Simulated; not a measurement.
# V_Al-H in Al2O3 (R-3c), charge +1, part 2 of 2

One charge state (+1) of a complex in Al2O3 (R-3c), run in a cell of 80 host atoms with 1 Al taken out and 1 H put in.

Plane-wave PAW DFT, PBEsol; relaxation and single points of a defect supercell at fixed charge in a uniform background.

So far. Step 2 (Relaxing the atoms, PBEsol): Neighbours of the added atoms: H80: O48 0.99, O19 2.20, O25 2.26 Å.

### 3. Single point on the relaxed structure

Level of this step: plane-wave PAW DFT, PBEsol; single point of a charged defect supercell on the structure relaxed with PBEsol; PAW set soft_1.

Defect states can disperse in a cell of this size, so the energy is taken again at a 2×2×2 shifted mesh, on the relaxed structure. This run also reports how far each state near the gap is spread, and the spin density at the nuclei.

The sampling is now a 2×2×2 shifted mesh.

qp1_M1.point/input.yaml reads:

```yaml
crystal:
  checkpoint: "../qp1_M1.relax.run"
  host: checkpoint
total_charge: 1
basis:
  ecutwfc: 420
  xc_grid: 2
hamiltonian:
  xc: pbesol
  pseudopotentials: { kind: paw, paw: { folder: soft_1 }, xc_functional: pbe }
kpoints:
  mp_grid: { grid: [2, 2, 2], shift: [0.5, 0.5, 0.5] }
magnetization:
  spin_polarized: true
  initial_magnetization: 1
  spin_locking: { lock_magnetization: hard }
scf:
  occupations: { method: fermi_dirac, width: 0.01 }
  max_iter: 60
output:
  forces: true
  eigenvalues: true
  charged_corrections:
    epsilon: [3.29, 3.29, 3.26]
    static_epsilon: [9.66, 9.66, 11.75]
    defect_position: [0.426023, 0.426023, 0.426023]
  eigenstates: { localisation: true }
  populations: true
  efg: {}
checkpoint:
  read: "../qp1_M1.relax.run"
  write: "../qp1_M1.point.run"
  compress: false
  write_wavefunctions: false
  write_every: 100000
```

Command:

```
$ dft run input.yaml --threads 4 --pin off --max-ram 7536MiB --backend cpu --events-out ev --progress --plain --runs-dir out
```

Numbers of over 12 decimals in the logs are rounded to 6 here.

Output:

```text
[...]
crystal.checkpoint: the structure is that of <dir>, a `relax` run, at its step 11: its result, under pbesol at a charge of 1 e; 80 atoms read, 0 with a starting moment; crystal.structure_sha256 for this input is
[...]
Crystal: 80 atoms, lattice volume = 684.717 Å³
Basis set: ecut = 420 eV, 13355 PW (Γ), exchange–correlation on 144×144×144 points (8 copies of the dense FFT grid, shifted against one another)
Bands: 271, of which v1, the nominal top of the filled ones, is band 191 counted from 1 (190 counted from 0)
Symmetry: 1 space group operations
[...]
k-points: 4 of 8 (time reversal used)
[...]
Stability of the state it starts from, as read at its close in the collinear treatment: not read negative (Ritz values of 1 − χ₀K, real part plus size of imaginary part, from 0.62 to 0.86, by its mixing steps under no symmetry); [...]
Starting moments: Σ|m| = 1 μB on 80 of 80 sites; this step starts from the density that it was given
[...]
iter 1 solved again at ethr=1.95e-5 eV; its pass at ethr=3.10e-3 eV (dr2=7.42e-2 eV) is discarded
[...]
SCF iter  15: F=-43320.297306 eV  HF=-43320.297306 eV  |F-HF|=7.73e-9  |Δ(HF+E_count)|=   6.86e-9  Δρ=1.10e-6 (↑4.78e-7 ↓1.10e-6)  dr2=1.18e-8  dr2_m=2.29e-9  M=1.000 μB ∫|m|=2.693 μB  ethr=2.62e-11  ⟨swp⟩=10.5  Hψ=6376  notcnv=0
SCF 1 converged in 15 iterations: F = -43320.297306 eV  dr2 = 1.18e-8
[...]
SCF converged after 15 iterations
[...]
Magnetization: 1.0000 μB (191.0000 up, 190.0000 down)
Absolute magnetization: 2.6989 μB (∫|ρ↑−ρ↓|, with the PAW one-centre terms)
[...]
Per-site moments (μB) at R_I (Å): [(-0.00126554, 0.783067), (-9.103948468890948e-5, 0.765972), (-7.506644721164348e-6, 0.765541), [... 77 left out ...]
Free energy (F): -43320.297306 eV
[...]
Internal energy: -43320.296913 eV  (E = F + TS)
E sigma→0 (E₀):  -43320.297110 eV
Entropy (-TS):   -0.000392 eV (-0.005 meV/atom)
Fermi energy:    7.348715 (↑ 7.373936, ↓ 7.343702) eV
[...]
--- Forces (eV/Å), atoms counted from 1 ---
  atom   1  Al     0.03000693    -0.02398111     0.00349839
  atom   2  Al    -0.00622891     0.00653414    -0.00688639
  [... 14 atoms left out ...]
  atom  17  O      0.02869176    -0.01158316    -0.00290655
  [... 1 atom left out ...]
  atom  19  O     -0.00517649    -0.00852404    -0.01137272
  [... 4 atoms left out ...]
  atom  24  O     -0.03313196    -0.01825510    -0.01220318
  atom  25  O      0.02597274    -0.02653008    -0.00748666
  [... 6 atoms left out ...]
  atom  32  Al     0.01151738    -0.05001186     0.03238271
  [... 13 atoms left out ...]
  atom  46  O      0.02668734    -0.02402890    -0.01985994
  [... 1 atom left out ...]
  atom  48  O      0.02466330     0.01489936    -0.01121393
  [... 13 atoms left out ...]
  atom  62  Al    -0.03902361     0.02296182     0.03336344
  [... 17 atoms left out ...]
  atom  80  H     -0.03561277    -0.00036072     0.00091577
  max |Σ_I F_I| component: 3.06e-5 eV/Å
--- PAW observables at the nuclei: V_zz in 10²¹ V/m², potentials from the cell's mean, atoms counted from 1 ---
  atom   1  Al V_zz =    +0.451578   η = 0.2856   by run symmetry: allowed
            electrostatic potential = -1231.353425 V   contact ρ = 10081.390097 e/Å³   contact ρ_s (e/Å³): all electrons -0.058281, valence -0.059180
  [... 30 lines on atoms farther from the defect left out ...]
  atom  17  O  V_zz =    +3.798078   η = 0.6316   by run symmetry: allowed
[...]
atom  19  O  V_zz =    +5.988611   η = 0.6925   by run symmetry: allowed
[...]
atom  24  O  V_zz =    +5.943225   η = 0.4446   by run symmetry: allowed
[...]
atom  25  O  V_zz =    +8.733645   η = 0.5036   by run symmetry: allowed
[...]
atom  32  Al V_zz =    -0.550935   η = 0.9295   by run symmetry: allowed
[...]
atom  46  O  V_zz =    +6.281847   η = 0.5273   by run symmetry: allowed
[...]
atom  48  O  V_zz =    +9.799120   η = 0.4349   by run symmetry: allowed
[...]
atom  62  Al V_zz =    -0.464482   η = 0.7348   by run symmetry: allowed
[...]
atom  80  H  V_zz =    +3.522944   η = 0.0356   by run symmetry: allowed
[...]
F Makov-Payne    = n/a  (the rows are of the electrons' constant alone; dft place-levels tells what screens the charge)
[...]
--- Band table (eV; the first three rows and the last of 8) ---
[...]
[... further k-points left out ...]
--- Löwdin populations: 80 sites ---
  site symbol       q [e]    m [muB]
     0     Al      1.7424    -0.0072
     1     Al      1.7388    -0.0007
  [... 14 atoms left out ...]
    16      O      6.6407    -0.3066
  [... 1 atom left out ...]
    18      O      6.6653    -0.2567
  [... 4 atoms left out ...]
    23      O      6.6121     0.3824
    24      O      6.6161     0.4104
  [... 6 atoms left out ...]
    31     Al      1.7329    -0.0024
  [... 13 atoms left out ...]
    45      O      6.6187     0.3945
  [... 1 atom left out ...]
    47      O      6.6445     0.0017
  [... 13 atoms left out ...]
    61     Al      1.7339    -0.0150
  [... 17 atoms left out ...]
    79      H      0.5889    -0.0001
  spilling = 0.007713 (of n_electrons = 381.000000)
```

Wall time 2.8 min (4 threads of Intel Xeon Platinum 8259CL at 2.50GHz (Skylake/Cascade Lake), shared host); peak memory 4 GiB; 10 min of CPU time.

Under PBEsol at a 2×2×2 shifted mesh the largest force component on this structure is 0.08 eV/Å.

States next to the filling edge at the first k-point, on the run's own zero (eigenstates.tsv). The participation number counts the atoms that a state is spread over, of 80; bands count from 0.

| spin | band | energy (eV) | occupation | participation | largest share on | share |
| --- | --- | --- | --- | --- | --- | --- |
| down | 184 | 6.989 | 1.00 | 38.1 | O5 | 0.05 |
| down | 185 | 6.999 | 1.00 | 35.7 | O34 | 0.05 |
| down | 186 | 7.041 | 1.00 | 33.9 | O19 | 0.08 |
| down | 187 | 7.085 | 1.00 | 34.7 | O9 | 0.07 |
| down | 188 | 7.175 | 1.00 | 41.0 | O19 | 0.06 |
| down | 189 | 7.299 | 0.99 | 14.4 | O46 | 0.16 |
| down | 190 | 7.414 | 0.00 | 7.8 | O46 | 0.28 |
| down | 191 | 7.514 | 0.00 | 7.1 | O25 | 0.32 |
| down | 192 | 13.671 | 0.00 | 79.1 | H80 | 0.02 |
| down | 193 | 15.130 | 0.00 | 77.0 | H80 | 0.03 |
| down | 194 | 16.082 | 0.00 | 17.8 | H80 | 0.20 |
| up | 185 | 6.971 | 1.00 | 39.8 | O9 | 0.06 |
| up | 186 | 6.991 | 1.00 | 35.9 | O59 | 0.06 |
| up | 187 | 7.018 | 1.00 | 33.9 | O19 | 0.08 |
| up | 188 | 7.103 | 1.00 | 41.2 | O19 | 0.06 |
| up | 189 | 7.144 | 1.00 | 41.5 | O5 | 0.05 |
| up | 190 | 7.304 | 1.00 | 10.9 | O17 | 0.21 |
| up | 191 | 7.477 | 0.00 | 6.5 | O19 | 0.27 |
| up | 192 | 13.659 | 0.00 | 79.1 | H80 | 0.02 |
| up | 193 | 15.116 | 0.00 | 76.9 | H80 | 0.03 |
| up | 194 | 16.069 | 0.00 | 17.3 | H80 | 0.20 |
| up | 195 | 16.225 | 0.00 | 65.0 | H80 | 0.03 |

Under PBEsol at the first k-point of a 2×2×2 shifted mesh, the highest filled state is spin up, spread over 11 of 80 atoms, and the lowest empty one, 0.11 eV above it, is spin down, spread over 8 of 80 atoms.

Löwdin populations of the atoms near the centre, and their excess over far atoms of the same element, which can also hold differences between inequivalent host sites (the log counts sites from 0):

| atom | distance from the centre (Å) | electrons | excess |
| --- | --- | --- | --- |
| H80 | 1.04 | 0.589 | - |
| O48 | 1.88 | 6.644 | -0.114 |
| O19 | 1.97 | 6.665 | -0.093 |
| O25 | 2.01 | 6.616 | -0.142 |
| O17 | 2.12 | 6.641 | -0.117 |
| O24 | 2.13 | 6.612 | -0.146 |
| O46 | 2.15 | 6.619 | -0.139 |
| Al1 | 2.60 | 1.742 | 0.005 |

The largest moments in the atoms' spheres: O25 0.33, O46 0.32, O24 0.30, O17 -0.24, O19 -0.20, O58 0.11 μB.

From the caveats of place-levels on the PBEsol run of this state at a 2×2×2 shifted mesh, each cut to its opening words:

- charge +1 (1 μB): it parts from the run at its places by a charge that spreads by about 2.1 Å along one vector (1.4 Å or more is wide), by its potential at epsilon [3.29, 3.29, [...]
- charge +1 (1 μB): its displacements don't fall off away from the defect: farther atoms stand 0.013 Å off the host's places

### 4. What came out

* charge: +1
* total moment: 1.00 μB, locked in the input
* energy gained in the first finished relaxation of this state as set up: 2.56 eV, from the start as set up
* largest displacement from the places given at the start: 0.39 Å
* atoms nearest to the centre: H 1.04, O 1.88, O 1.97, O 2.01, O 2.12, O 2.13, O 2.15 Å
* highest filled state at the first k-point: spin up, spread over 11 of 80 atoms
* lowest empty state at the first k-point: 0.11 eV above it, spin down, spread over 8 of 80 atoms
* largest moment in an atom's sphere: 0.33 μB on O25; 2 others come within a tenth of that

At charge +1 the cell relaxes by 2.56 eV from its start (a figure that depends in part on that start) in its first finished relaxation; after the last one (PBEsol) atoms stand up to 0.39 Å from the places given at the start; at the first k-point the highest filled state is spread over 11 of 80 atoms and the lowest empty one lies 0.11 eV above it. place-levels (PBEsol) holds charge +1 at 1 μB, and puts (+1/0) at -0.01 eV above the valence top, with a gap of 6.04 eV. The energy fell by 2.565 eV from the randomly displaced start; against the sites as typed, H80 ends farthest off, by 0.39 Å, once the mean shift is taken out. Against a neutral run at the same places, place-levels reads the difference in charge as wide (2.13 Å where it is widest against the cell, wide from 1.36 Å); the carrier so read can be that of either run. Keep in mind: PBEsol makes the gap too small and tends to spread out bound carriers.

[Logs are printed without paths, hosts, clocks, repeated set-up lines and the standing remarks that a program may print on its own settings, such as how far it seeks lower states.]

[Hosts, paths, dates, database ids (printed as entryN), source tags and the programs' standing remarks are cut or masked in the printed files.]

[A defect's name tells the site on which it was built; relaxed atoms can leave that site.]

[For some hosts the program warned that the k-mesh of the response run may be too coarse for force constants and the static dielectric constant; such warnings are not shown here.]
